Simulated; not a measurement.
## CuRhO2 (R-3m): Cu_i (6-fold void), q = +1

Wanted: the geometry of Cu_i (6-fold void) at charge +1 in CuRhO2 (R-3m), and the states that it brings. We take a cell of 24 host atoms with 1 Cu put in.

Main program and level: unnamed code; plane-wave PAW DFT, PBEsol; relaxation and single points of a defect supercell at fixed charge in a uniform background.

## 1. The structure

The cell holds 25 atoms: 7 Cu, 6 Rh and 12 O. Cell: a = 6.143 Å, b = 9.215 Å, c = 5.911 Å, α = 74.9°, β = 74.9°, γ = 60.0°. It derives from CuRhO2 (space group R-3m). Nearest the centre at fractional (0.860, 0.573, 0.839): Cu25 at 0.00 Å, Cu5 at 1.99 Å, Cu21 at 1.99 Å, Cu9 at 1.99 Å, O7 at 2.00 Å, O23 at 2.00 Å, O11 at 2.00 Å, Rh18 at 2.61 Å. The cell carries charge +1.

Screening for the image-charge correction: ε∞ = (12.56, 12.56, 11.17), ε0 = (14.32, 14.32, 11.77), computed on the host (DFPT, PBEsol).

The cell's shortest repeat is 5.9 Å.

## 2. Geometry, PBEsol

Each atom starts 0.05 Å or so off its site in a random direction. Forces are taken at one point at (¼, ¼, ¼). The cell holds 1 electron fewer than the neutral one, with a uniform background that keeps it neutral on the whole.

Contents of qp1.relax/input.yaml:

```yaml
crystal:
  lattice:
    - [-3.07171626, 5.32036864, 0.0]
    - [-9.21514879, 0.0, 0.0]
    - [-1.53585813, 0.88672811, 5.63838604]
  atoms:
    - { symbol: Cu, position: [0.0, 0.0, 0.0] }
    - { symbol: Rh, position: [0.25, 0.16666667, 0.5] }
    - { symbol: O, position: [0.0538223, 0.03588153, 0.67706623] }
    - { symbol: O, position: [0.4461777, 0.2974518, 0.32293377] }
    - { symbol: Cu, position: [0.0, 0.33333333, 0.0] }
    - { symbol: Rh, position: [0.25, 0.5, 0.5] }
    - { symbol: O, position: [0.0538223, 0.36921486, 0.67706623] }
    - { symbol: O, position: [0.4461777, 0.63078514, 0.32293377] }
    - { symbol: Cu, position: [0.0, 0.66666667, 0.0] }
    - { symbol: Rh, position: [0.25, 0.83333333, 0.5] }
    - { symbol: O, position: [0.0538223, 0.7025482, 0.67706623] }
    - { symbol: O, position: [0.4461777, 0.96411847, 0.32293377] }
    - { symbol: Cu, position: [0.5, 0.0, 0.0] }
    - { symbol: Rh, position: [0.75, 0.16666667, 0.5] }
    - { symbol: O, position: [0.5538223, 0.03588153, 0.67706623] }
    - { symbol: O, position: [0.9461777, 0.2974518, 0.32293377] }
    - { symbol: Cu, position: [0.5, 0.33333333, 0.0] }
    - { symbol: Rh, position: [0.75, 0.5, 0.5] }
    - { symbol: O, position: [0.5538223, 0.36921486, 0.67706623] }
    - { symbol: O, position: [0.9461777, 0.63078514, 0.32293377] }
    - { symbol: Cu, position: [0.5, 0.66666667, 0.0] }
    - { symbol: Rh, position: [0.75, 0.83333333, 0.5] }
    - { symbol: O, position: [0.5538223, 0.7025482, 0.67706623] }
    - { symbol: O, position: [0.9461777, 0.96411847, 0.32293377] }
    - { symbol: Cu, position: [0.860123, 0.573415, 0.839261] }
  host:
    repeats: [2, 3, 1]
    atoms:
      - { symbol: Cu, position: [0.0, 0.0, 0.0] }
      - { symbol: Rh, position: [0.5, 0.5, 0.5] }
      - { symbol: O, position: [0.10764459, 0.10764459, 0.67706623] }
      - { symbol: O, position: [0.89235541, 0.89235541, 0.32293377] }
total_charge: 1
basis:
  ecutwfc: 420
  xc_grid: 2
hamiltonian:
  xc: pbesol
  pseudopotentials: { kind: paw, paw: { folder: soft_1 }, xc_functional: pbe }
kpoints:
  mp_grid: { grid: [1, 1, 1], shift: [0.25, 0.25, 0.25] }
scf:
  occupations: { method: fixed }
  max_iter: 100
output:
  forces: true
  charged_corrections:
    epsilon: [12.56, 12.56, 11.17]
    static_epsilon: [14.32, 14.32, 11.77]
    defect_position: [0.860123, 0.573415, 0.839261]
relax:
  f_tol: 0.01
  max_steps: 80
  random_displacement: { amplitude: 0.05, seed: 5418 }
checkpoint:
  write: "../qp1.relax.run"
  compress: false
  write_wavefunctions: true
  write_every: 100000
```

Run with:

```sh
$ dft run input.yaml --threads 8 --pin off --max-ram 15073MiB --backend cpu --events-out ev --progress --plain --runs-dir out
```

Numbers of over 12 decimals in the logs are rounded to 6 here.

The log of the run:

```text
[... repeated set-up lines and file paths are left out, and long positions are rounded to six places ...]
Engine: dft, x86_64-unknown-linux-gnu
Pseudopotentials: kind: paw
Pseudopotential: Cu, paw, valence charge 19, recommended cutoff 420 eV (normal), soft_1/Cu.paw
Pseudopotential: Rh, paw, valence charge 17, recommended cutoff 420 eV (normal), soft_1/Rh.paw
Pseudopotential: O, paw, valence charge 6, recommended cutoff 420 eV (normal), soft_1/O.paw
Functional definition: PBEsol
  exchange = pbesol_x
  correlation = pbesol_c
Crystal: 25 atoms, lattice volume = 276.439 Å³
Basis set: ecut = 420 eV, 5395 PW (Γ), exchange–correlation on 90×128×80 points (8 copies of the dense FFT grid, shifted against one another)
Bands: 184, of which v1, the nominal top of the filled ones, is band 153 counted from 1 (152 counted from 0)
Symmetry: 1 space group operations
k-points: 1
Non-local potential: Cu, projectors of the file, l = 0: 3, l = 1: 2, l = 2: 3, l = 3: 1
Non-local potential: Rh, projectors of the file, l = 0: 3, l = 1: 2, l = 2: 2, l = 3: 1
Non-local potential: O, projectors of the file, l = 0: 2, l = 1: 2, l = 2: 1
PAW form: soft (Blöchl's): semilocal exchange-correlation on the pseudo side does not see the compensation charge
PAW frozen core: Cu, regenerated for the run's functional, and the local potential with it (the file was generated under x = pbe(κ = 0.804, μ = 0.219515), c = pbe(β = 0.066725))
PAW frozen core: Rh, regenerated for the run's functional, and the local potential with it (the file was generated under x = pbe(κ = 0.804, μ = 0.219515), c = pbe(β = 0.066725))
PAW frozen core: O, regenerated for the run's functional, and the local potential with it (the file was generated under x = pbe(κ = 0.804, μ = 0.219515), c = pbe(β = 0.066725))
PAW one-centre angular grid: Cu, 590 points (default); XC on 64 Gauss nodes
PAW one-centre angular grid: Rh, 590 points (default); XC on 64 Gauss nodes
PAW one-centre angular grid: O, 110 points (default); XC on 64 Gauss nodes
Initial density: superposition of atomic densities (chi_scale 0.1, normalization cell, long waves kept (reshape's long-wave potential 0.62 eV rms))
Initial wavefunctions: pseudopotential atomic-orbital guess
Functional: x = pbesol(κ = 0.804, μ = 0.123457), c = pbesol(β = 0.046)
SCF iter   1: F=—  HF=-90902.549364 eV  |F-HF|=—  |Δ(HF+E_count)|=         —  Δρ=2.05e-1  dr2=2.52e2  ethr=3.10e-3  ⟨swp⟩=4.0  Hψ=509  notcnv=0  defer=25
preconditioner: auto → Resta (q_TF=auto, 2.775 Å⁻¹)  ε∞=9.2  [insulator: Δε(μ)=0.133 eV  Ē_g=11.060 eV  n_scr=100 (ndim 8)  ℏωp=31.7 eV  f_vac=0.006  ε∞_Penn≈9.2]
SCF iter   2: F=—  HF=-90893.173075 eV  |F-HF|=—  |Δ(HF+E_count)|=    9.38e0  Δρ=2.35e-1  dr2=1.42e2  ethr=3.10e-3  ⟨swp⟩=4.0  Hψ=418  notcnv=0  defer=29
SCF iter   3: F=—  HF=-90880.270485 eV  |F-HF|=—  |Δ(HF+E_count)|=    1.29e1  Δρ=7.05e-2  dr2=1.32e1  ethr=3.10e-3  ⟨swp⟩=2.0  Hψ=361  notcnv=0  defer=28
SCF iter   4: F=—  HF=-90878.455610 eV  |F-HF|=—  |Δ(HF+E_count)|=    1.81e0  Δρ=5.12e-2  dr2=3.76e0  ethr=3.10e-3  ⟨swp⟩=2.0  Hψ=312  notcnv=0  defer=27
SCF iter   5: F=—  HF=-90878.196385 eV  |F-HF|=—  |Δ(HF+E_count)|=   2.59e-1  Δρ=2.89e-2  dr2=1.20e0  ethr=1.23e-3  ⟨swp⟩=2.0  Hψ=343  notcnv=0  defer=28
SCF iter   6: F=—  HF=-90878.526596 eV  |F-HF|=—  |Δ(HF+E_count)|=   3.30e-1  Δρ=3.69e-2  dr2=2.50e0  ethr=3.94e-4  ⟨swp⟩=3.0  Hψ=316  notcnv=0  defer=29
SCF iter   7: F=—  HF=-90878.297379 eV  |F-HF|=—  |Δ(HF+E_count)|=   2.29e-1  Δρ=2.18e-2  dr2=8.74e-1  ethr=3.94e-4  ⟨swp⟩=2.0  Hψ=360  notcnv=0  defer=28
SCF iter   8: F=—  HF=-90878.189926 eV  |F-HF|=—  |Δ(HF+E_count)|=   1.07e-1  Δρ=8.97e-3  dr2=1.66e-1  ethr=2.86e-4  ⟨swp⟩=3.0  Hψ=216  notcnv=0  defer=29
SCF iter   9: F=—  HF=-90878.165931 eV  |F-HF|=—  |Δ(HF+E_count)|=   2.40e-2  Δρ=2.04e-3  dr2=1.34e-2  ethr=5.44e-5  ⟨swp⟩=2.0  Hψ=308  notcnv=0  defer=29
SCF iter  10: F=—  HF=-90878.167918 eV  |F-HF|=—  |Δ(HF+E_count)|=   1.99e-3  Δρ=1.45e-3  dr2=6.12e-3  ethr=4.36e-6  ⟨swp⟩=2.0  Hψ=259  notcnv=0  defer=29
SCF iter  11: F=—  HF=-90878.168451 eV  |F-HF|=—  |Δ(HF+E_count)|=   5.33e-4  Δρ=8.25e-4  dr2=2.21e-3  ethr=2.00e-6  ⟨swp⟩=2.0  Hψ=246  notcnv=0  defer=29
SCF iter  12: F=—  HF=-90878.168682 eV  |F-HF|=—  |Δ(HF+E_count)|=   2.31e-4  Δρ=1.14e-3  dr2=2.43e-3  ethr=7.22e-7  ⟨swp⟩=2.0  Hψ=310  notcnv=0  defer=29
SCF iter  13: F=—  HF=-90878.168390 eV  |F-HF|=—  |Δ(HF+E_count)|=   2.92e-4  Δρ=5.52e-4  dr2=5.98e-4  ethr=7.22e-7  ⟨swp⟩=2.0  Hψ=312  notcnv=0  defer=29
SCF iter  14: F=—  HF=-90878.168401 eV  |F-HF|=—  |Δ(HF+E_count)|=   1.14e-5  Δρ=5.05e-4  dr2=4.37e-4  ethr=1.95e-7  ⟨swp⟩=2.0  Hψ=310  notcnv=0  defer=29
SCF iter  15: F=—  HF=-90878.168365 eV  |F-HF|=—  |Δ(HF+E_count)|=   3.61e-5  Δρ=2.27e-4  dr2=1.12e-4  ethr=1.43e-7  ⟨swp⟩=2.0  Hψ=305  notcnv=0  defer=29
SCF iter  16: F=—  HF=-90878.168371 eV  |F-HF|=—  |Δ(HF+E_count)|=   5.84e-6  Δρ=1.00e-4  dr2=2.14e-5  ethr=3.66e-8  ⟨swp⟩=2.0  Hψ=305  notcnv=0  defer=29
SCF iter  17: F=-90878.168370 eV  HF=-90878.168370 eV  |F-HF|=1.85e-7  |Δ(HF+E_count)|=   1.01e-6  Δρ=2.24e-5  dr2=1.37e-6  ethr=8.17e-10  ⟨swp⟩=3.0  Hψ=571  notcnv=0
SCF 1 converged in 17 iterations: F = -90878.168370 eV  dr2 = 1.37e-6
  greatest PAW one-centre occupation: 1.000 electrons in one spin orbital (limit 2), on the Cu atom at site 24 (counted from 0), in its partial waves of l = 0
relax step   1: F+E_penalty+E_count = -90878.16837022 eV  Δ(F+E_penalty+E_count) = +0.000e0 eV  max|allowed force component| = 4.183e0 eV/Å  Δτ_max = 0.0000 Å  (17 SCF iters, dr2 threshold 2.50e-6 eV, accepted)
[... the SCF cycles and remarks between the steps are left out from here to the last step ...]
relax step   2: F+E_penalty+E_count = -90880.18522204 eV  Δ(F+E_penalty+E_count) = -2.017e0 eV  max|allowed force component| = 1.618e0 eV/Å  Δτ_max = 0.1762 Å  (12 SCF iters, dr2 threshold 1.00e-4 eV, accepted)
relax step   3: F+E_penalty+E_count = -90880.74963002 eV  Δ(F+E_penalty+E_count) = -5.644e-1 eV  max|allowed force component| = 3.528e-1 eV/Å  Δτ_max = 0.2000 Å  (12 SCF iters, dr2 threshold 1.00e-4 eV, accepted)
relax step   4: F+E_penalty+E_count = -90880.77395489 eV  Δ(F+E_penalty+E_count) = -2.432e-2 eV  max|allowed force component| = 1.584e-1 eV/Å  Δτ_max = 0.0994 Å  (11 SCF iters, dr2 threshold 7.78e-6 eV, accepted)
relax step   5: F+E_penalty+E_count = -90880.77777012 eV  Δ(F+E_penalty+E_count) = -3.815e-3 eV  max|allowed force component| = 9.956e-2 eV/Å  Δτ_max = 0.0273 Å  (9 SCF iters, dr2 threshold 1.57e-6 eV, accepted)
relax step   6: F+E_penalty+E_count = -90880.78033138 eV  Δ(F+E_penalty+E_count) = -2.561e-3 eV  max|allowed force component| = 2.096e-2 eV/Å  Δτ_max = 0.0077 Å  (7 SCF iters, dr2 threshold 2.00e-6 eV, accepted)
relax step   7: F+E_penalty+E_count = -90880.78038742 eV  Δ(F+E_penalty+E_count) = -5.604e-5 eV  max|allowed force component| = 1.795e-2 eV/Å  Δτ_max = 0.0015 Å  (7 SCF iters, accepted)
relax step   8: F+E_penalty+E_count = -90880.78050920 eV  Δ(F+E_penalty+E_count) = -1.218e-4 eV  max|allowed force component| = 1.485e-2 eV/Å  Δτ_max = 0.0157 Å  (10 SCF iters, accepted)
relax step   9: F+E_penalty+E_count = -90880.78060625 eV  Δ(F+E_penalty+E_count) = -9.705e-5 eV  max|allowed force component| = 8.596e-3 eV/Å  Δτ_max = 0.0082 Å  (8 SCF iters, dr2 threshold 1.51e-7 eV, accepted)
iter 1 solved again at ethr=3.01e-11 eV; its pass at ethr=3.10e-3 eV (dr2=9.22e-8 eV) is discarded
SCF iter   1: F=—  HF=-90880.780728 eV  |F-HF|=—  |Δ(HF+E_count)|=         —  Δρ=6.05e-6  dr2=9.25e-8  ethr=3.01e-11  ⟨swp⟩=1.0  Hψ=478  notcnv=0  defer=27
SCF iter   2: F=—  HF=-90880.780606 eV  |F-HF|=—  |Δ(HF+E_count)|=   1.22e-4  Δρ=5.18e-6  dr2=6.03e-8  ethr=3.01e-11  ⟨swp⟩=4.0  Hψ=581  notcnv=0
SCF iter   3: F=-90880.780606 eV  HF=-90880.780606 eV  |F-HF|=3.13e-8  |Δ(HF+E_count)|=   5.88e-9  Δρ=4.02e-6  dr2=4.30e-8  ethr=1.97e-11  ⟨swp⟩=2.0  Hψ=496  notcnv=0
SCF 10 converged in 3 iterations: F = -90880.780606 eV  dr2 = 4.30e-8
relax step  10: F+E_penalty+E_count = -90880.78060628 eV  Δ(F+E_penalty+E_count) = -2.609e-8 eV  max|allowed force component| = 8.603e-3 eV/Å  Δτ_max = 0.0000 Å  (3 SCF iters, accepted)
NSCF: frozen V_eff on 1 k-points
the band table was solved once a step of the walk had ended and its energy, with any forces and stress, was formed, with the checks that follow a solve (713 applications of the Hamiltonian). They found nothing against the state; [...]
SCF converged after 3 iterations
Free energy (F): -90880.780606 eV
Harris-Foulkes:  -90880.780606 eV  (|F-HF|=3.13e-8)
Internal energy: -90880.780606 eV  (E = F + TS)
E sigma→0 (E₀):  -90880.780606 eV
Fermi energy:    13.329804 eV
--- Per-component energies (eV) ---
  E_band       = -4068.299474
  E_kinetic    = 7037.493640
  E_local      = -51056.134922  (includes V_loc(G=0)·N_el)
  E_nonlocal   = 8703.763132
  E_hartree    = 20935.942768
  E_xc         = -2502.907815
  E_vxc        = -3188.790972  (∫ρ·V_xc dr)
  E_paw        = -35577.480951  (= ΣΔE_a)
  E_vpaw       = -7436.528556  (= ΣTr[D̂ρ^β])
  E_aug_tail   = 0.014628  (compensation charges beyond the density's cutoff)
  E_ewald      = -38424.995164
  E_core_change = 3.524077  (= ΣΔE_core)
  E_smearing   = -0.000000  (= −TS)
  E_closure    = 0.000000  (closes the sum)
  E_deformation_potential = 19.759929  (in the stress; not in F)
  Σ components = -90880.780606   (vs F -90880.780606, Δ=0.00e0)
--- Forces (eV/Å), atoms counted from 1 ---
  atom   1  Cu    -0.00161628    -0.00087536     0.00427328
  atom   2  Rh    -0.00022056     0.00314115    -0.00137514
  atom   3  O     -0.00118164    -0.00036129    -0.00221769
  atom   4  O      0.00257426    -0.00451438    -0.00459727
  atom   5  Cu    -0.00077155     0.00476010    -0.00184725
  atom   6  Rh     0.00241251    -0.00328324     0.00343440
  atom   7  O     -0.00193762    -0.00429237    -0.00143212
  atom   8  O     -0.00468065     0.00819677     0.00101721
  atom   9  Cu     0.00297331     0.00193106    -0.00509305
  atom  10  Rh     0.00075141    -0.00563001     0.00121861
  atom  11  O     -0.00289002     0.00648783     0.00009012
  atom  12  O      0.00119388     0.00640343    -0.00051452
  atom  13  Cu    -0.00098410    -0.00199398     0.00060481
  atom  14  Rh     0.00860241    -0.00102894     0.00059213
  atom  15  O     -0.00008480     0.00072242     0.00031514
  atom  16  O     -0.00041619    -0.00143681     0.00202054
  atom  17  Cu     0.00096349     0.00097488     0.00418814
  atom  18  Rh    -0.00089511    -0.00126929    -0.00339330
  atom  19  O     -0.00034076    -0.00494559    -0.00082691
  atom  20  O      0.00404280    -0.00070308     0.00350776
  atom  21  Cu    -0.00165372    -0.00315092    -0.00118434
  atom  22  Rh    -0.00585597    -0.00475929    -0.00058430
  atom  23  O      0.00374478     0.00478194     0.00139576
  atom  24  O     -0.00246145     0.00069568    -0.00317210
  atom  25  Cu    -0.00127688     0.00015032     0.00359244
  max |Σ_I F_I| component: 1.23e-5 eV/Å
--- Charged-cell corrections in eV (Makov–Payne, q = +1.000 e, ε = [14.320, 14.320, 11.770]) ---
  F (periodic)     = -90880.780606  (uncorrected; the corrections below are reported, never added to it)
  E_corr1          = +0.229787  (monopole, q²α_M/2ε̄L, of the cell on which ε is isotropic)
  F Makov-Payne    = -90880.550819  (F + E_corr1; no measured alignment; for a localised charge, not one spread in a band: unchecked)
  no potential alignment in this run, which stands beside a crystal: run the host's input off dft write-host-input, and read the two finished runs by dft place-levels (neither reads a slab, a wire or a sheet, whose cell leaves a vacuum)
--- Band table (eV) ---
  k-point 0: bands = ["-98.6571", "-98.6195", "-98.5128", "-98.3993", [... 176 left out ...] "22.2102", "22.6227", "22.9090", "23.4804"]
--- Relaxed structure (10 steps of the walk, 10 accepted, 0 SCFs on fresh bases) ---
  F+E_penalty+E_count = -90880.78060628 eV   max|allowed force component| = 8.603e-3 eV/Å
  atoms:
    - { symbol: Cu, position: [0.003030, -0.002138, -0.001967] }
    - { symbol: Rh, position: [0.251911, 0.164909, 0.494375] }
    - { symbol: O, position: [0.054034, 0.037467, 0.673757] }
    - { symbol: O, position: [0.445268, 0.299291, 0.321526] }
    - { symbol: Cu, position: [0.032906, 0.276177, 0.002826] }
    - { symbol: Rh, position: [0.251225, 0.499937, 0.500912] }
    - { symbol: O, position: [0.054661, 0.362922, 0.674812] }
    - { symbol: O, position: [0.435606, 0.633675, 0.324734] }
    - { symbol: Cu, position: [0.019073, 0.696710, 0.007183] }
    - { symbol: Rh, position: [0.248926, 0.836077, 0.496919] }
    - { symbol: O, position: [0.052657, 0.708268, 0.681573] }
    - { symbol: O, position: [0.450625, 0.961337, 0.318224] }
    - { symbol: Cu, position: [0.498390, -0.001270, -0.003306] }
    - { symbol: Rh, position: [0.748315, 0.167357, 0.500133] }
    - { symbol: O, position: [0.551455, 0.038064, 0.675223] }
    - { symbol: O, position: [0.949669, 0.289869, 0.320863] }
    - { symbol: Cu, position: [0.506958, 0.336249, -0.001456] }
    - { symbol: Rh, position: [0.750248, 0.499194, 0.489688] }
    - { symbol: O, position: [0.557483, 0.370010, 0.675311] }
    - { symbol: O, position: [0.948888, 0.634481, 0.325469] }
    - { symbol: Cu, position: [0.431538, 0.691872, 0.004282] }
    - { symbol: Rh, position: [0.748324, 0.836082, 0.498846] }
    - { symbol: O, position: [0.550165, 0.703238, 0.676867] }
    - { symbol: O, position: [0.944161, 0.964351, 0.322050] }
    - { symbol: Cu, position: [0.858516, 0.560295, 0.885641] }
```

Elapsed: 14 s, on 8 threads of AMD EPYC 9B45 (Zen 5), shared host; peak memory 0.73 GiB.

Step by step:

```
step  energy less that of the first step (eV)  largest force component (eV/Å)
   1                                   0.0000                          4.1829
   2                                  -2.0169                          1.6181
   3                                  -2.5813                          0.3528
   4                                  -2.6056                          0.1584
   5                                  -2.6094                          0.0996
   6                                  -2.6120                          0.0210
   7                                  -2.6120                          0.0179
   8                                  -2.6121                          0.0148
   9                                  -2.6122                          0.0086
  10                                  -2.6122                          0.0086
```

The atoms that moved most (Å, from the sites as typed, ahead of the random displacement, the mean shift of all atoms taken out):

```csv
atom,dx,dy,dz,length
Cu5,0.418,0.180,0.010,0.455
Cu9,-0.350,0.110,0.035,0.369
Cu21,-0.032,-0.358,0.018,0.360
Cu25,0.051,0.035,0.256,0.263
Rh18,0.019,-0.005,-0.064,0.067
Cu17,-0.050,0.038,-0.014,0.064
O16,0.059,0.019,-0.017,0.064
O11,-0.060,0.000,0.020,0.063
```

The relaxed structure:

```xyz
25
Lattice="-3.0717 5.3204 0.0000 -9.2151 0.0000 0.0000 -1.5359 0.8867 5.6384" Properties=species:S:1:pos:R:3 pbc="T T T"
Cu    0.0134    0.0144   -0.0111
Rh   -3.0528    1.7786    2.7875
O    -1.5460    0.8849    3.7989
O    -4.6196    2.6541    1.8129
Cu   -2.6504    0.1776    0.0159
Rh   -6.1480    1.7808    2.8243
O    -4.5487    0.8892    3.8049
O    -7.6762    2.6055    1.8310
Cu   -6.4899    0.1078    0.0405
Rh   -9.2324    1.7650    2.8018
O    -7.7353    0.8845    3.8430
O   -10.7318    2.6797    1.7943
Cu   -1.5141    2.6487   -0.0186
Rh   -4.6090    4.4248    2.8199
O    -3.0817    3.5327    3.8072
O    -6.0811    5.3371    1.8092
Cu   -4.6536    2.6959   -0.0082
Rh   -7.6568    4.4258    2.7610
O    -6.1593    3.5648    3.8077
O    -9.2614    5.3370    1.8351
Cu   -7.7078    2.2997    0.0241
Rh  -10.7694    4.4237    2.8127
O    -9.2100    3.5273    3.8164
O   -12.2815    5.3089    1.8158
Cu   -9.1605    5.3529    4.9936
```

The largest force component ends at 0.0086 eV/Å, within the tolerance of 0.01 eV/Å. The energy fell by 2.61 eV, counted from the randomly displaced start.

Neighbours of Cu25 at the end:

```csv
atom,distance (Å)
O7,2.126
O23,2.173
O11,2.182
Cu5,2.263
Cu9,2.269
Cu21,2.269
Rh6,2.787
Rh18,2.847
Rh22,2.865
```

(Part 1 of 3 ends here.)

[Logs are printed without paths, hosts, clocks, repeated set-up lines and the standing remarks that a program may print on its own settings, such as how far it seeks lower states.]

[Hosts, paths, dates, database ids (printed as entryN), source tags and the programs' standing remarks are cut or masked in the printed files.]

[A defect's name tells the site on which it was built; relaxed atoms can leave that site.]

[For some hosts the program warned that the k-mesh of the response run may be too coarse for force constants and the static dielectric constant; such warnings are not shown here.]
